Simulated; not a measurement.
# GaPt3: spectral function in the small cell's zone, part 2 of 2

Wanted: the spectral function A(k,E) of GaPt3 along the parent's path. Spin–orbit coupling is left out of the bands unless a step names it.

DFT, LDA, plane-wave PAW, default files, scalar-relativistic (the session's first sound run).

So far: Starting point; Unfolding onto the small cell.

## Step 2: Unfolding onto the small cell (continued)

Shapes are the site's partial DOS without matrix elements, which overweights lines from ligand s bands. The intensity by emission energy less the core level's binding energy, zero at the Fermi level; read off at these points; values in % of the unpolarised maximum:

| emission energy less the core level's binding energy (eV) | Pt L-beta5 | Ga K-beta valence | Ga L3-N1 |
| --- | --- | --- | --- |
| -16.00 | 6.56 | 2.33 | 1.28 |
| -15.50 | 7.12 | 2.62 | 1.48 |
| -15.00 | 7.75 | 2.94 | 1.73 |
| -14.50 | 8.45 | 3.29 | 2.03 |
| -14.00 | 9.25 | 3.69 | 2.41 |
| -13.50 | 10.2 | 4.19 | 2.94 |
| -13.00 | 11.2 | 4.85 | 3.70 |
| -12.50 | 12.5 | 5.73 | 4.84 |
| -12.00 | 14.0 | 6.93 | 6.73 |
| -11.50 | 15.7 | 8.63 | 10.2 |
| -11.00 | 17.8 | 11.0 | 16.3 |
| -10.50 | 20.3 | 14.3 | 25.8 |
| -10.00 | 23.3 | 18.6 | 38.2 |
| -9.50 | 26.9 | 23.7 | 54.6 |
| -9.00 | 31.1 | 29.5 | 76.3 |
| -8.50 | 36.2 | 36.0 | 96.8 |
| -8.28 | 38.7 | 39.2 | 100.0 |
| -8.00 | 42.1 | 44.0 | 95.1 |
| -7.50 | 48.9 | 54.6 | 72.0 |
| -7.00 | 56.4 | 67.2 | 53.8 |
| -6.50 | 64.5 | 78.8 | 40.4 |
| -6.00 | 72.8 | 87.7 | 26.6 |
| -5.50 | 80.6 | 93.7 | 18.3 |
| -5.00 | 87.5 | 97.8 | 14.9 |
| -4.50 | 93.0 | 99.9 | 13.2 |
| -4.00 | 97.0 | 98.0 | 11.8 |
| -3.50 | 99.3 | 90.2 | 11.0 |
| -3.08 | 100.0 | 80.3 | 11.1 |
| -3.00 | 100.0 | 78.2 | 11.1 |
| -2.50 | 98.9 | 65.5 | 12.1 |
| -2.00 | 95.9 | 55.3 | 15.4 |
| -1.50 | 90.7 | 48.3 | 26.2 |
| -1.00 | 83.6 | 42.8 | 46.6 |
| -0.57 | 76.3 | 37.5 | 55.8 |
| -0.50 | 75.0 | 36.5 | 55.2 |
| 0.00 | 65.7 | 28.4 | 37.3 |
| 0.50 | 56.5 | 20.3 | 16.8 |
| 1.00 | 48.1 | 14.3 | 7.62 |

Sums over each group's atoms; left-over states aren't shared out by site. Site centres, by row:

| group | element | shell | occupied states | centre of occupied part (eV) | centre up to the window's top (eV) |
| --- | --- | --- | --- | --- | --- |
| Pt1 | Pt | 6s | 2.377 | -5.905 | 1.006 |
| Pt1 | Pt | 5d | 26.72 | -3.33 | -2.74 |
| Ga4 | Ga | 4s | 1.334 | -6.302 | -3.144 |
| Ga4 | Ga | 4p | 2.094 | -4.709 | 1.371 |
| Ga4 | Ga | 3d | 9.995 | -14.72 | -14.71 |

Window up to 10.5 eV. Shell moments, by row:

| element | shell | occupied states an atom | centre of occupied part (eV) | rms width of occupied part (eV) | centre up to the window's top (eV) | rms width up to the window's top (eV) |
| --- | --- | --- | --- | --- | --- | --- |
| Pt | 6s | 0.7924 | -5.905 | 2.929 | 1.006 | 6.383 |
| Pt | 6p* | 0.1813 | -2.711 | 2.29 | 6.971 | 3.977 |
| Pt | 5d | 8.905 | -3.33 | 1.901 | -2.74 | 2.603 |
| Ga | 4s | 1.334 | -6.302 | 3.366 | -3.144 | 5.414 |
| Ga | 4p | 2.094 | -4.709 | 2.194 | 1.371 | 5.451 |
| Ga | 3d | 9.995 | -14.72 | 0.8245 | -14.71 | 0.9074 |

Shapes are the site's partial DOS without matrix elements, which overweights lines from ligand s bands. Emission peaks, by row:

| line | energy (eV) | height (%) |
| --- | --- | --- |
| Pt L-beta5 | -3.05 | 100 |
| Ga K-beta valence | -4.45 | 100 |
| Ga L3-N1 | -8.3 | 100 |
| Ga L3-N1 | -0.6 | 55.96 |

ELF in the ac plane at fractional y = 0.000, with atoms of Pt and Ga within 0.2 Å of it. It is the smooth field of the valence electrons, not physical close to the nuclei.

Ten even steps from '_' (0.04) to '@' (0.68), each cell a mean:
```
____::::::::......::::::..__
__..::------::::::------::..
::::----------------------::
::::--====++++**++====----::
::::--==++##%%%%%%**==----::
..::--==**@@@@@@@@%%++--::..
....::==##@@@@@@@@%%**--::..
..::--==**@@@@@@@@%%++--::..
::::--==++%%@@@@@@##++----::
::::--====++**##**++==----::
::------==============----::
..::----------::--------::::
____::--::::::..::::::::..__
--__..::::::......::::::____
```
Columns run along a (3.9 Å), rows up along c (3.9 Å). Atoms in or near the plane, at fractional coordinates: Pt at (0.50, 0.50), Ga at (0.00, 0.00).

Electrostatic potential energy in the ac plane at fractional y = 0.000, with atoms of Pt and Ga within 0.2 Å of it. With pseudopotentials it is smooth inside the atoms' cores, unlike the true potential.

Values in eV, 14 rows by 14 columns, each cell a mean:
```
 -1  -2  -2   8  19  22  23  23  23  21  17   5  -3  -2
 -3  -3   2  13  20  22  22  22  22  21  18  10   0  -3
  3   6  13  18  20  19  17  16  18  19  20  17  10   5
 16  17  19  19  17   9   0  -4   2  12  18  20  18  17
 21  21  21  18   8 -14 -31 -36 -28  -7  12  19  21  21
 23  23  21  15  -6 -37 -53 -56 -51 -28   2  18  22  23
 24  23  21  13 -13 -46 -57 -57 -56 -36  -4  16  22  23
 23  23  21  14  -9 -41 -54 -57 -53 -31   0  17  22  23
 22  22  21  17   3 -23 -41 -46 -37 -14   9  19  22  22
 18  19  20  19  15   3  -9 -13  -6   8  17  20  20  19
  7   9  15  19  19  17  14  13  15  18  19  18  13   8
 -2  -1   5  15  20  21  21  21  21  21  19  13   2  -2
 -2  -3  -1   9  19  22  23  23  23  21  17   6  -3  -2
  0  -2  -2   7  18  22  23  24  23  21  16   3  -3  -1
```
Columns run along a (3.9 Å; values clipped at the 3rd and 97th percentile), rows up along c (3.9 Å). Atoms in or near the plane, at fractional coordinates: Pt at (0.50, 0.50), Ga at (0.00, 0.00).

Valence density in the ac plane at fractional y = 0.000, with atoms of Pt and Ga within 0.2 Å of it. It is the smooth field of the valence electrons, not physical close to the nuclei.

Ten steps, logarithmic in the rise over the least value, from '0' (0 e/Å³) to '9' (42 e/Å³), each cell a mean:
```
87310000000147
54200000000124
11000011100011
00001223211000
00012455431000
00013566642100
00013667653100
00013566652100
00012456542000
00001233321000
11000111110001
43100000000023
86310000000147
98410000000158
```
Columns run along a (3.9 Å), rows up along c (3.9 Å). Atoms in or near the plane, at fractional coordinates: Pt at (0.50, 0.50), Ga at (0.00, 0.00).

The spectra weight each projected shell by its atomic cross section (Dirac–Hartree–Slater) and angular factor, for linear light with the analyser at 30° from the polarisation. Broadening, on top of any smearing of the DOS itself: a Gaussian of 0.45 eV and a Lorentzian of 0.1 eV plus 0.05 times the binding energy (full widths), Fermi edge at 77 K. Curves are cut 10 eV under the photon energy, above any shell that the free atom's threshold puts out of reach, or at the lower edge of the window: 11.2 eV at 21.2 eV, 16.3 eV at 40.8 eV, 16.3 eV at 1486.7 eV, 16.3 eV at 2150 eV and 16.3 eV at 5414.7 eV. A star in tables and legends marks shells that hold the states left over by the projection (1.0 % of the filled ones), a stand-in for orbitals that the files don't project on. Dipole terms alone, which is rough above 3 keV; no background, satellites or final-state effects.

Share of each shell in the spectrum's area (%), by photon energy:

| shell | 21.2 eV | 40.8 eV | 1486.7 eV | 2150 eV | 5414.7 eV |
| --- | --- | --- | --- | --- | --- |
| Pt 6s | 0.2 | 0.0 | 1.0 | 1.2 | 2.7 |
| Pt 5d | 97.9 | 96.7 | 79.3 | 86.8 | 92.0 |
| Ga 4s | 0.0 | 0.2 | 1.3 | 1.4 | 2.1 |
| Ga 4p | 1.6 | 0.1 | 0.6 | 0.6 | 0.4 |
| Ga 3d | 0.0 | 3.0 | 17.7 | 9.9 | 2.6 |

States with weight above 0.08 nearest the zero at Γ of the zone, within the window kept, -9.0 to 1.9 eV (levels that the program groups as degenerate share a row):

| E (eV) | weight, total |
| --- | --- |
| -5.68 | 0.63 |
| -5.50 | 0.28 |
| -2.19 | 1.73 |
| -0.81 | 1.18 |
| 0.07 | 0.10 |

States with weight above 0.08 nearest the zero at X of the zone, within the window kept, -9.0 to 1.9 eV (levels that the program groups as degenerate share a row):

| E (eV) | weight, total |
| --- | --- |
| -7.28 | 0.33 |
| -5.68 | 0.79 |
| -5.50 | 0.57 |
| -2.19 | 0.42 |
| -0.81 | 0.27 |
| 0.07 | 0.97 |
| 0.17 | 0.33 |
| 0.64 | 1.00 |

States with weight above 0.08 nearest the zero at U of the zone, within the window kept, -9.0 to 1.9 eV (levels that the program groups as degenerate share a row):

| E (eV) | weight, total |
| --- | --- |
| -6.49 | 0.29 |
| -5.28 | 0.71 |
| -5.01 | 0.50 |
| -3.93 | 0.40 |
| -2.95 | 0.09 |
| -1.86 | 0.22 |
| -1.81 | 0.21 |
| -1.70 | 0.36 |
| -1.03 | 0.46 |
| -0.22 | 0.43 |

States with weight above 0.08 nearest the zero at K of the zone, within the window kept, -9.0 to 1.9 eV (levels that the program groups as degenerate share a row):

| E (eV) | weight, total |
| --- | --- |
| -6.49 | 0.29 |
| -5.28 | 0.71 |
| -5.01 | 0.50 |
| -3.93 | 0.40 |
| -2.95 | 0.09 |
| -1.86 | 0.22 |
| -1.81 | 0.21 |
| -1.70 | 0.36 |
| -1.03 | 0.46 |
| -0.22 | 0.43 |

At this lattice the functional leaves a pressure of -8.6 GPa, which narrows the bands against the functional's own equilibrium. At the Fermi level the DOS is 2.68 states/eV a cell, and on the broadened curves Pt 5d holds 93 % of the total there.

## Step 3: With r²SCAN

This step: DFT, r2SCAN, plane-wave PAW, default files, scalar-relativistic.

The run is repeated with r²SCAN on the same cell, to see how much the levels hang on the functional.

input.yaml reads:

```yaml
crystal:
  lattice:
    - [3.90987758, 0.0, 0.0]
    - [0.0, 3.90987758, 0.0]
    - [0.0, 0.0, 3.90987758]
  atoms:
    - { symbol: Pt, position: [0.5, 0.0, 0.5] }
    - { symbol: Pt, position: [0.5, 0.5, 0.0] }
    - { symbol: Pt, position: [0.0, 0.5, 0.5] }
    - { symbol: Ga, position: [0.0, 0.0, 0.0] }
kpoints:
  mp_grid: { grid: [10, 10, 10] }
scf:
  occupations: { method: fermi_dirac, width: 0.05 }
  n_extra_bands: 10
hamiltonian:
  xc: r2scan
  pseudopotentials: { kind: paw }
output:
  forces: true
  stress: true
  eigenstates:
    kpoints:
      - [0.0, 0.0, 0.0]
      - [0.0, 0.08333333, 0.0]
      - [0.0, 0.16666667, 0.0]
      - [0.0, 0.25, 0.0]
      - [0.0, 0.33333333, 0.0]
      - [0.0, 0.41666667, 0.0]
      # [... 44 more points ...]
      - [0.16666667, 0.0, 0.0]
      - [0.08333333, 0.0, 0.0]
    e_range: [-9.0, 4.0]
    unfold: { supercell_matrix: [[-1, 1, 1], [1, -1, 1], [1, 1, -1]] }
```

The run is started by

```bash
dft run input.yaml --threads 2 --pin off --max-ram 6144MiB --backend cpu --events-out ev --progress --plain --runs-dir out
```

Numbers of over 12 decimals in the logs are rounded to 6 here.

Output:

```text
[...]
Crystal: 4 atoms, lattice volume = 59.771 Å³
Basis set: ecut = 500 eV, 1503 PW (Γ), exchange–correlation on 120×120×120 points (64 copies of the dense FFT grid, shifted against one another)
Bands: 44, of which v1, the nominal top of the filled ones, is band 34 counted from 1 (33 counted from 0)
Symmetry: 48 space group operations
[...]
k-points: 56 of 1000
[...]
SCF iter   1: F=—  HF=-41402.452996 eV  |F-HF|=—  |Δ(HF+E_count)|=         —  Δρ=1.20e-2  dr2=5.51e-2  dr2_τ=4.84e-2  ethr=1.77e-3  ⟨swp⟩=6.1  Hψ=9476  notcnv=0  defer=10
[...]
SCF iter   8: F=-41402.479130 eV  HF=-41402.479130 eV  |F-HF|=1.39e-8  |Δ(HF+E_count)|=   1.40e-7  Δρ=5.67e-6  dr2=1.64e-8  dr2_τ=7.78e-10  ethr=1.49e-10  ⟨swp⟩=8.3  Hψ=10412  notcnv=0
SCF 1 converged in 8 iterations: F = -41402.479130 eV  dr2 = 1.64e-8
[...]
NSCF: frozen V_eff on 52 k-points
SCF converged after 8 iterations
Free energy (F): -41402.479130 eV
[...]
Internal energy: -41402.457555 eV  (E = F + TS)
E sigma→0 (E₀):  -41402.468342 eV
Entropy (-TS):   -0.021576 eV (-5.394 meV/atom)
Fermi energy:    20.608490 eV
[...]
--- Stress (GPa, compression-positive) ---
       -0.347034       0.000000       0.000000
       -0.000000      -0.347034       0.000000
        0.000000       0.000000      -0.347034
  P = ⅓ Tr σ = -0.3470 GPa (-3.470 kbar)
--- Band table (eV; the first three rows and the last of 56) ---
  k-point 0: bands = [... 30 lower, 20.7316, 20.7316, 20.7316, 21.3023, 21.3023, 21.3023, 25.2352, 28.6078, ... 6 higher]
  k-point 1: bands = [... 30 lower, 20.3230, 20.3230, 20.6045, 21.3026, 21.8721, 21.8721, 25.4771, 28.3418, ... 6 higher]
  k-point 2: bands = [... 30 lower, 19.7283, 19.7283, 20.2678, 21.3035, 22.8709, 22.8709, 25.2621, 28.5650, ... 6 higher]
  k-point 55: bands = [... 30 lower, 18.9103, 18.9103, 20.4230, 20.7997, 20.7997, 20.7997, 22.9597, 25.5419, ... 6 higher]
```

Wall time 16 s (2 threads of Arm Neoverse V1, shared host); peak memory 0.54 GiB.

This step gave:

```
free energy             : -41402.4791 eV
energy at zero smearing : -41402.4683 eV
smearing term TS        : 0.02158 eV
Fermi energy            : 20.61 eV
pressure                : -0.3470 GPa
```

A(k,E), total over k along the path and E. Zero: Fermi level.

Ten even steps from '0' (0.00 eV⁻¹) to '9' (2.62 eV⁻¹), each cell a mean:
```
000000000002100000000002000020
000000120000000000000000000002
000000320000000000000102002335
000000521000000000000252010005
000003542200001000000020100013
422336122111210132000001000021
431024113211013645503302100221
022151002343454100596330112200
822631111233235475256642322102
474221110023540345300230211121
036520010011103301102113001210
002300001001202000212124124100
000100001100012000142333532000
000000000146650000011001220100
000000003441122000110000336310
332345576421001433321001131365
210013420000000122001001112224
000000001123200000000342100000
000031001000000000001100000010
000111210000100000000000000002
000100000000100000000000000000
000100000000020000003101000000
```
Columns: k along the path (Å⁻¹) from 0 to 7.21 (not evenly spaced); rows upwards: E (eV) from -8.7 to 1.88.

Peaks of A(k,E) at the labelled points: for each region the eleven nearest the zero at most, each over 6 % of that point's highest, and the highest may be left out; weight and spread sum the levels within three half widths or 0.3 eV, so near peaks share levels. Peaks of the spectral function, the first 40 of 45 rows:

| point | weight on | E (eV) | A (1/eV) | weight near the peak | rms spread of levels (eV) |
| --- | --- | --- | --- | --- | --- |
| Γ | total | -5.88 | 2.514 | 0.868 | 0.087 |
| Γ | total | -5.72 | 1.47 | 0.868 | 0.087 |
| Γ | total | -2.34 | 7.001 | 1.756 | 0 |
| Γ | total | -0.96 | 4.724 | 1.187 | 0 |
| Γ | total | 0.12 | 0.42 | 0.097 | 0 |
| X | total | -7.52 | 1.307 | 0.325 | 0 |
| X | total | -5.88 | 3.523 | 1.377 | 0.093 |
| X | total | -5.72 | 2.773 | 1.377 | 0.093 |
| X | total | -2.34 | 1.664 | 0.415 | 0 |
| X | total | -0.96 | 1.117 | 0.271 | 0 |
| X | total | 0.12 | 5.252 | 1.301 | 0.003 |
| X | total | 0.7 | 4.057 | 1 | 0 |
| U | total | -6.68 | 1.199 | 0.296 | 0 |
| U | total | -5.5 | 2.974 | 0.768 | 0.053 |
| U | total | -5.18 | 2.149 | 0.524 | 0.049 |
| U | total | -4.12 | 1.532 | 0.379 | 0 |
| U | total | -3.06 | 0.399 | 0.092 | 0 |
| U | total | -2 | 1.824 | 0.8 | 0.127 |
| U | total | -1.74 | 1.663 | 0.8 | 0.127 |
| U | total | -1.1 | 1.843 | 0.478 | 0.064 |
| U | total | -0.2 | 1.775 | 0.496 | 0.071 |
| K | total | -6.68 | 1.199 | 0.296 | 0 |
| K | total | -5.5 | 2.974 | 0.768 | 0.053 |
| K | total | -5.18 | 2.149 | 0.524 | 0.049 |
| K | total | -4.12 | 1.532 | 0.379 | 0 |
| K | total | -3.06 | 0.399 | 0.092 | 0 |
| K | total | -2 | 1.824 | 0.8 | 0.127 |
| K | total | -1.74 | 1.663 | 0.8 | 0.127 |
| K | total | -1.1 | 1.843 | 0.478 | 0.064 |
| K | total | -0.2 | 1.775 | 0.496 | 0.071 |
| L | total | -6.56 | 2.991 | 0.75 | 0 |
| L | total | -3.94 | 3.002 | 0.75 | 0 |
| L | total | -2.48 | 3.195 | 0.75 | 0 |
| L | total | -2.18 | 3.215 | 0.75 | 0 |
| L | total | -1.7 | 2.115 | 0.5 | 0 |
| L | total | -0.18 | 1.139 | 0.25 | 0 |
| L | total | 0.2 | 3.002 | 0.75 | 0 |
| W | total | -6 | 1.917 | 0.477 | 0 |
| W | total | -5.12 | 3.921 | 0.978 | 0 |
| W | total | -3.96 | 1.401 | 0.322 | 0 |

Levels are drawn here with a half width of 0.08 eV, so heights of A(k,E) don't compare between steps with other widths.

## Step 4: Other settings

This step: DFT, LDA, plane-wave PAW, default files, scalar-relativistic; changed: basis.ecutwfc = "14.7 Ry", scf.occupations.method = "cold", scf.occupations.width = 0.025.

Other settings are tried.

input.yaml, the sections that differ from step 3:

```yaml
scf:
  occupations: { method: cold, width: 0.025 }
  n_extra_bands: 10
hamiltonian:
  xc: lda
  pseudopotentials: { kind: paw }
output:
  forces: true
  stress: true
  eigenstates:
    kpoints:
      - [0.0, 0.0, 0.0]
      - [0.0, 0.25, 0.0]
      - [0.0, 0.5, 0.0]
      - [0.0, -0.25, 0.0]
      - [0.125, 0.0, 0.125]
      - [0.25, 0.0, 0.25]
      # [... 10 more points ...]
      - [0.5, 0.0, 0.0]
      - [0.25, 0.0, 0.0]
    e_range: [-9.0, 4.0]
    unfold: { supercell_matrix: [[-1, 1, 1], [1, -1, 1], [1, 1, -1]] }
basis:
  ecutwfc: "14.7 Ry"
# crystal, kpoints: as in step 3
```

Output:

```text
Warning: basis.ecutwfc = 200.003689 eV is below the records' recommended 420 eV, and the density's cutoff is lower with it unless basis.ecutrho_ratio is high enough to keep the records' density cutoff: compare with a run at a higher cutoff
[...]
Crystal: 4 atoms, lattice volume = 59.771 Å³
Basis set: ecut = 200.003689 eV, 389 PW (Γ)
Bands: 44, of which v1, the nominal top of the filled ones, is band 34 counted from 1 (33 counted from 0)
Symmetry: 48 space group operations
[...]
k-points: 56 of 1000
[...]
SCF iter   1: F=—  HF=-40408.126083 eV  |F-HF|=—  |Δ(HF+E_count)|=         —  Δρ=1.50e-1  dr2=7.76e0  ethr=1.77e-3  ⟨swp⟩=4.7  Hψ=7967  notcnv=0  defer=10
[...]
SCF iter   9: F=-40402.699648 eV  HF=-40402.699648 eV  |F-HF|=4.12e-9  |Δ(HF+E_count)|=   6.41e-8  S|Δr|=    0.00e0  Δρ=3.11e-6  dr2=6.66e-9  ethr=1.49e-10  ⟨swp⟩=7.6  Hψ=8376  notcnv=0
SCF 1 converged in 9 iterations: F = -40402.699648 eV  dr2 = 6.66e-9
[...]
SCF converged after 9 iterations
Stability not checked: this state was not tested for a lower state beside it, because cold or Methfessel-Paxton smearing, or corrected tetrahedra, fill the levels in a way that the test cannot read (fill_not_monotonic; see scf.lower_state_search)
Free energy (F): -40402.699648 eV
[...]
Internal energy: -40402.699674 eV  (E = F + TS)
E sigma→0 (E₀):  -40402.699657 eV
Entropy (-TS):   0.000026 eV (0.007 meV/atom)
Fermi energy:    20.296339 eV
[...]
--- Stress (GPa, compression-positive) ---
      -22.959342       0.000000      -0.000000
       -0.000000     -22.959342       0.000000
        0.000000       0.000000     -22.959342
  P = ⅓ Tr σ = -22.9593 GPa (-229.593 kbar)
--- Band table (eV; the first three rows and the last of 56) ---
  k-point 0: bands = [... 30 lower, 20.6525, 20.6525, 20.7102, 20.8969, 20.8969, 20.8969, 24.0651, 27.6790, ... 6 higher]
  k-point 1: bands = [... 30 lower, 20.1302, 20.1302, 20.4458, 20.8796, 21.5258, 21.5258, 24.3756, 27.4961, ... 6 higher]
  k-point 2: bands = [... 30 lower, 19.5607, 19.5607, 20.0570, 20.7814, 22.4776, 22.4776, 24.2641, 27.6081, ... 6 higher]
  k-point 55: bands = [... 30 lower, 19.2326, 19.2326, 20.5052, 21.0084, 21.0084, 21.0084, 22.0817, 24.8595, ... 6 higher]
```

The job ended after 2.8 s (2 threads; peak memory 0.32 GiB; 5.3 s of CPU time).

Residual by cycle:

cycle, log10 residual and a bar from the least value:
```
        1        0.9 ##############################
        2        0.3 ############################
        3       -1.0 ########################
        4       -1.8 #####################
        5       -2.8 ##################
        6       -3.8 ###############
        7       -5.1 ##########
        8       -6.6 #####
        9       -8.2
```

The run finished with changed settings (basis.ecutwfc = "14.7 Ry", scf.occupations.method = "cold" and scf.occupations.width = 0.025); it serves as a test.

Side by side:

| quantity | this run | sound run | difference |
| --- | --- | --- | --- |
| free energy (eV) | -40402.70 | -40443.70 | 41.0 |
| energy at zero smearing (eV) | -40402.70 | -40443.69 | 41.0 |
| smearing term TS (eV) | -2.629e-5 | 0.021516 | -0.0215 |
| Fermi energy (eV) | 20.296 | 20.438 | -0.142 |
| gap by band count (eV) | -1.5431 | -1.5126 | -0.0305 |
| pressure (GPa) | -22.959 | -8.5644 | -14.4 |

One result that differs is the pressure, -23.0 GPa against -8.56 GPa.

## Step 5: Results

```
least gap of the main run, on its meshes and path                                                       : under 0.05 eV or none
weight of the stored levels near the edges (6 eV each way at most) held by levels of under half a state : 49 %, in 8.8 levels a point
strongest listed peak within 13 eV of the zero, at 1486.7 eV                                            : 1.8 eV binding, mostly Pt 5d
strongest listed peak within 13 eV of the zero, at 21.2 eV                                              : 1.8 eV binding, mostly Pt 5d
Pt 5d centre of the filled part                                                                         : -3.33 eV (8.9 states an atom)
```

In words: In GaPt3, 18 % of the unfolded weight of the stored levels near the edges (6 eV each way at most) lies in levels of weight 0.8 or more, which follow one band of the small cell, and 49 % in levels under 0.5; close or degenerate levels can share a band's weight without a visible splitting, and the cell has no clear gap on its mesh. At 21.2 eV the valence spectrum has its highest listed peaks within 10.8 eV at 1.8 eV (Pt 5d), 3.8 eV (Pt 5d) and 5.1 eV (Pt 5d). At 1486.7 eV the valence spectrum has its highest listed peaks within 13 eV at 1.8 eV (Pt 5d), 3.8 eV (Pt 5d) and 5.1 eV (Pt 5d). The shell named is the one with most of the intensity, cross sections included, not always the one with most states there. The structure comes from a computed Materials Project entry, not from a measurement. Semilocal functionals put filled localised shells such as Ga 3d too near the top of the filled states. Spin–orbit coupling is left out, which matters for the heavy atoms here. The small cell is a construct: the lattice that results if the sites told apart by the superstructure are taken as alike. No such crystal need exist. Point labels of the unfolded spectra are those of the small cell's ideal zone; band tables of other cells use their own zones, and a strained cell shifts the points a little. In an ordered cell, fractional weights come from the new period, which folds the small cell's bands onto each other and mixes them.

[Logs are printed without paths, hosts, clocks, repeated set-up lines and the standing remarks that a program may print on its own settings, such as how far it seeks lower states.]

[Hosts, paths, dates, database ids (printed as entryN), source tags and the programs' standing remarks are cut or masked in the printed files.]

[Maps of the electrostatic potential energy from the program leave out the sawtooth potential of an applied field or a dipole correction, so their vacuum need not be flat; work functions include it.]
